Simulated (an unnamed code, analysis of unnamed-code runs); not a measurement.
# SiO2 (P3_121): Ga_Si, q = 0, part 3 of 3

One charge state (0) of a substitutional impurity in SiO2 (P3_121), run in a cell of 72 host atoms with 1 Si taken out and 1 Ga put in.

unnamed code; plane-wave PAW DFT, PBE; relaxation and single points of a defect supercell.

So far. Step 3 (Levels and charges at this geometry): Under PBE at the zone centre alone, the highest filled state is spin down, spread over 17 of 72 atoms, and the lowest empty one, 0.11 eV above it, is spin down, spread over 10 of 72 atoms.

## Step 4: A twin run

Level of this step: plane-wave PAW DFT, PBE; relaxation of a defect supercell at fixed charge, one choice changed; PAW set soft_1 (unnamed code).

The first relaxation is repeated from another random start, with a change in its input.

q0_M1.try0/input.yaml

```yaml
crystal:
  lattice:
    - [5.02080606, 0.0, 0.0]
    - [-2.51040303, 4.34814559, 0.0]
    - [0.0, 0.0, 5.50925012]
  atoms:
    - { symbol: Si, position: [0.52352922, 0.52352922, 0.0] }
    - { symbol: Si, position: [0.0, 0.47647078, 0.66666667] }
    - { symbol: Si, position: [0.47647078, 0.0, 0.33333333] }
    - { symbol: O, position: [0.2558748, 0.41444797, 0.79447018] }
    - { symbol: O, position: [0.58555203, 0.84142683, 0.12780351] }
    - { symbol: O, position: [0.15857317, 0.7441252, 0.46113685] }
    - { symbol: O, position: [0.41444797, 0.2558748, 0.20552982] }
    - { symbol: O, position: [0.7441252, 0.15857317, 0.53886315] }
    - { symbol: O, position: [0.84142683, 0.58555203, 0.87219649] }
  supercell: [2, 2, 2]
  defects: [{ substitution: { at: 9, symbol: Ga } }]
basis:
  ecutwfc: 420
  xc_grid: 2
hamiltonian:
  xc: pbe
  pseudopotentials: { kind: paw, paw: { folder: soft_1 } }
kpoints:
  mp_grid: { grid: [1, 1, 1] }
magnetization:
  spin_polarized: true
  initial_magnetization: 1
  spin_locking: { lock_magnetization: hard }
scf:
  occupations: { method: fermi_dirac, width: 0.01 }
  max_iter: 100
output:
  forces: true
  charged_corrections:
    epsilon: [2.49, 2.49, 2.52]
    static_epsilon: [4.64, 4.64, 4.86]
    defect_position: [0.261765, 0.261765, 0.5]
relax:
  f_tol: 0.01
  max_steps: 40
  random_displacement: { amplitude: 0.2, seed: 5124 }
```

The run is started by

```console
$ dft run input.yaml --threads 4 --pin off --max-ram 11304MiB --backend cpu --events-out ev --progress --plain --runs-dir out
```

Numbers of over 12 decimals in the logs are rounded to 6 here.

The log of the run:

```text
[...]
Crystal: 72 atoms, lattice volume = 962.188 Å³
Basis set: ecut = 420 eV, 18793 PW (Γ), exchange–correlation on 144×144×150 points (8 copies of the dense FFT grid, shifted against one another)
Bands: 269, of which v1, the nominal top of the filled ones, is band 197 counted from 1 (196 counted from 0)
Symmetry: 1 space group operations
k-points: 1
[...]
Starting moments: Σ|m| = 1 μB on 72 of 72 sites
[...]
SCF iter   1: F=—  HF=-45721.595517 eV  |F-HF|=—  |Δ(HF+E_count)|=         —  Δρ=7.22e-2 (↑7.14e-2 ↓7.22e-2)  dr2=1.84e2  dr2_m=5.01e-1  M=1.000 μB ∫|m|=1.040 μB  β_m=0.30  ethr=3.10e-3  ⟨swp⟩=6.0  Hψ=2414  notcnv=0  defer=80
[...]
spin=Collinear: Kerker preconditioning applied to the charge; magnetization (m = ρ↑ − ρ↓) channel mixes plain (no charge-response kernel on spin).
SCF iter   2: F=—  HF=-45685.371709 eV  |F-HF|=—  |Δ(HF+E_count)|=    3.62e1  Δρ=4.15e-2 (↑3.92e-2 ↓4.15e-2)  dr2=7.03e1  dr2_m=5.02e-1  M=1.000 μB ∫|m|=1.065 μB  β_m=0.47  ethr=3.10e-3  ⟨swp⟩=3.0  Hψ=1032  notcnv=0  defer=134
[...]
SCF iter  24: F=-45666.602266 eV  HF=-45666.602266 eV  |F-HF|=1.53e-7  |Δ(HF+E_count)|=   1.22e-8  Δρ=3.37e-6 (↑3.18e-7 ↓3.37e-6)  dr2=1.85e-7  dr2_m=2.45e-8  M=1.000 μB ∫|m|=1.088 μB  ethr=5.51e-11  ⟨swp⟩=2.0  Hψ=881  notcnv=0
SCF 1 converged in 24 iterations: F = -45666.602266 eV  dr2 = 1.85e-7
[...]
relax step   1: F+E_penalty+E_count = -45666.60226564 eV  Δ(F+E_penalty+E_count) = +0.000e0 eV  max|allowed force component| = 3.592e1 eV/Å  Δτ_max = 0.0000 Å  (24 SCF iters, dr2 threshold 2.50e-6 eV, accepted)
[...]
relax step   2: F+E_penalty+E_count = -45700.07085537 eV  Δ(F+E_penalty+E_count) = -3.347e1 eV  max|allowed force component| = 1.097e1 eV/Å  Δτ_max = 0.1865 Å  (17 SCF iters, dr2 threshold 1.00e-4 eV, accepted)
[...]
relax step   5: F+E_penalty+E_count = -45719.52985056 eV  Δ(F+E_penalty+E_count) = -7.298e-1 eV  max|allowed force component| = 3.542e-1 eV/Å  Δτ_max = 0.2000 Å  (11 SCF iters, dr2 threshold 1.00e-4 eV, accepted)
[...]
relax step  10: F+E_penalty+E_count = -45719.61453430 eV  Δ(F+E_penalty+E_count) = -9.059e-9 eV  max|allowed force component| = 5.388e-3 eV/Å  Δτ_max = 0.0000 Å  (3 SCF iters, accepted)
NSCF: frozen V_eff on 1 k-points
[...]
SCF converged after 3 iterations
Magnetization: 1.0000 μB (197.0000 up, 196.0000 down)
Absolute magnetization: 1.1116 μB (∫|ρ↑−ρ↓|, with the PAW one-centre terms)
[...]
Per-site moments (μB) at R_I (Å): [(-5.353115562833268e-5, 0.671456), (-0.000904972, 0.666933), (-2.4055320556799196e-5, 0.670462), [... 69 left out ...]
Free energy (F): -45719.614534 eV
[...]
Internal energy: -45719.613912 eV  (E = F + TS)
E sigma→0 (E₀):  -45719.614223 eV
Entropy (-TS):   -0.000622 eV (-0.009 meV/atom)
Fermi energy:    2.153637 (↑ 4.804810, ↓ 2.153636) eV
[...]
--- Forces (eV/Å), atoms counted from 1 ---
  atom   1  Si     0.00125026    -0.00436397     0.00121807
  atom   2  Si    -0.00160806    -0.00357426     0.00154895
  [... 1 atom left out ...]
  atom   4  O      0.00268358     0.00154696     0.00194966
  [... 3 atoms left out ...]
  atom   8  O      0.00139615     0.00123182     0.00050090
  atom   9  O      0.00218351    -0.00020657    -0.00040520
  atom  10  Ga    -0.00471337    -0.00538786    -0.00364782
  [... 1 atom left out ...]
  atom  12  Si     0.00158017    -0.00196126    -0.00092182
  [... 1 atom left out ...]
  atom  14  O     -0.00107984     0.00356378     0.00144243
  [... 1 atom left out ...]
  atom  16  O     -0.00048512    -0.00018812    -0.00120926
  [... 13 atoms left out ...]
  atom  30  Si    -0.00225145     0.00381040    -0.00236978
  [... 7 atoms left out ...]
  atom  38  Si     0.00020985    -0.00146355    -0.00148099
  [... 34 atoms left out ...]
  max |Σ_I F_I| component: 4.32e-5 eV/Å
--- Band table (eV) ---
[...]
--- Relaxed structure (10 steps of the walk, 10 accepted, 0 SCFs on fresh bases) ---
  F+E_penalty+E_count = -45719.61453430 eV   max|allowed force component| = 5.388e-3 eV/Å
  atoms:
    - { symbol: Si, position: [0.265392, 0.267263, -0.000234] }
    - { symbol: Si, position: [-0.000986, 0.235891, 0.328341] }
    [... 1 atom left out ...]
    - { symbol: O, position: [0.127962, 0.197439, 0.377077] }
    [... 3 atoms left out ...]
    - { symbol: O, position: [0.374678, 0.080330, 0.270109] }
    - { symbol: O, position: [0.453055, 0.300618, 0.442932] }
    - { symbol: Ga, position: [0.270276, 0.272060, 0.499825] }
    [... 1 atom left out ...]
    - { symbol: Si, position: [0.233988, 0.000777, 0.671214] }
    [... 1 atom left out ...]
    - { symbol: O, position: [0.298832, 0.454849, 0.556678] }
    [... 1 atom left out ...]
    - { symbol: O, position: [0.195562, 0.129769, 0.622549] }
    [... 13 atoms left out ...]
    - { symbol: Si, position: [0.235490, 0.512343, 0.667788] }
    [... 7 atoms left out ...]
    - { symbol: Si, position: [0.510536, 0.237335, 0.331774] }
    [... 34 atoms left out ...]
```

Elapsed: 3.4 min, on 4 threads of Arm Neoverse V1, shared host; peak memory 1.7 GiB; 13 min of CPU time.

The change under test: another random start. Keys that steer the run, such as step limits, occupations and the start, can differ too, as the input shows.

The steps of the relaxation:

```
step  energy less that of the first step (eV)  largest force component (eV/Å)
   1                                   0.0000                         35.9174
   2                                 -33.4686                         10.9695
   3                                 -49.2745                          3.4516
   4                                 -52.1978                          1.2436
   5                                 -52.9276                          0.3542
   6                                 -53.0075                          0.0571
   7                                 -53.0116                          0.0409
   8                                 -53.0121                          0.0297
   9                                 -53.0123                          0.0053
  10                                 -53.0123                          0.0054
```

The atoms that moved most (Å, from the sites as typed, ahead of the random displacement, the mean shift of all atoms taken out):

```
atom      dx      dy      dz  length
  O9   0.296   0.054   0.078   0.311
 O14  -0.100   0.283  -0.077   0.310
 O16  -0.116   0.002   0.220   0.249
  O4   0.060  -0.099  -0.220   0.248
 O40   0.169  -0.039  -0.102   0.201
 O34  -0.118   0.126   0.101   0.200
Si38   0.121  -0.022  -0.015   0.124
Si30  -0.079   0.093   0.015   0.123
```

With the change (another random start) the relaxation ends 0.000 eV above the first, level with it.

From the caveats of place-levels on the PBE run of this state at the zone centre alone, each cut to its opening words:

- charge 0 (1 μB): its only k-point is the zone centre, where a defect's energies can be off by tenths of an eV or more
- charge 0 (1 μB): its displacements don't fall off away from the defect: farther atoms stand 0.06 Å off the host's places

The relaxation ends 736 meV an atom lower than the displaced start, with a largest force component of 0.0054 eV/Å.

## Step 5: What came out

| Property | Result |
| --- | --- |
| charge | 0 |
| total moment | 1.00 μB, locked in the input |
| energy gained in the first finished relaxation of this state as set up | 5.23 eV, from the randomly displaced start |
| largest displacement from the ideal sites | 0.31 Å |
| neighbours of Ga10 | O 1.82, O 1.82, O 1.83, O 1.83, Si 3.18, Si 3.18, Si 3.20, Si 3.20 Å |
| move of Ga10 off its site | 0.09 Å |
| highest filled state at the first k-point | spin down, spread over 17 of 72 atoms |
| lowest empty state at the first k-point | 0.11 eV above it, spin down, spread over 10 of 72 atoms |
| largest moment in an atom's sphere | 0.13 μB on O4; 1 other comes within a tenth of that |
| largest contact hyperfine coupling | -71 MHz (69Ga, Ga10) |

At charge 0 the cell relaxes by 5.23 eV from its start (a figure that depends in part on that start) in its first finished relaxation; after the last one (PBE) atoms stand up to 0.31 Å from the ideal sites; at the first k-point the highest filled state is spread over 17 of 72 atoms and the lowest empty one lies 0.11 eV above it. place-levels (PBE) holds charge 0 at 1 μB, and puts (0/−1) at 0.72 eV above the valence top, with a gap of 5.68 eV. The energy fell by 5.230 eV from the randomly displaced start; against the sites as typed, O14 ends farthest off, by 0.31 Å, once the mean shift is taken out. With the change (another random start) the relaxation ends 0.000 eV above the first, level with it. What this leaves open: sampling at the zone centre alone can move energies of charged and open-shell states by tenths of an eV or more in cells of this size; PBE makes the gap too small and tends to spread out bound carriers.

[Logs are printed without paths, hosts, clocks, repeated set-up lines and the standing remarks that a program may print on its own settings, such as how far it seeks lower states.]

[Hosts, paths, dates, database ids (printed as entryN), source tags and the programs' standing remarks are cut or masked in the printed files.]

[A defect's name tells the site on which it was built; relaxed atoms can leave that site.]

[For some hosts the program warned that the k-mesh of the response run may be too coarse for force constants and the static dielectric constant; such warnings are not shown here.]
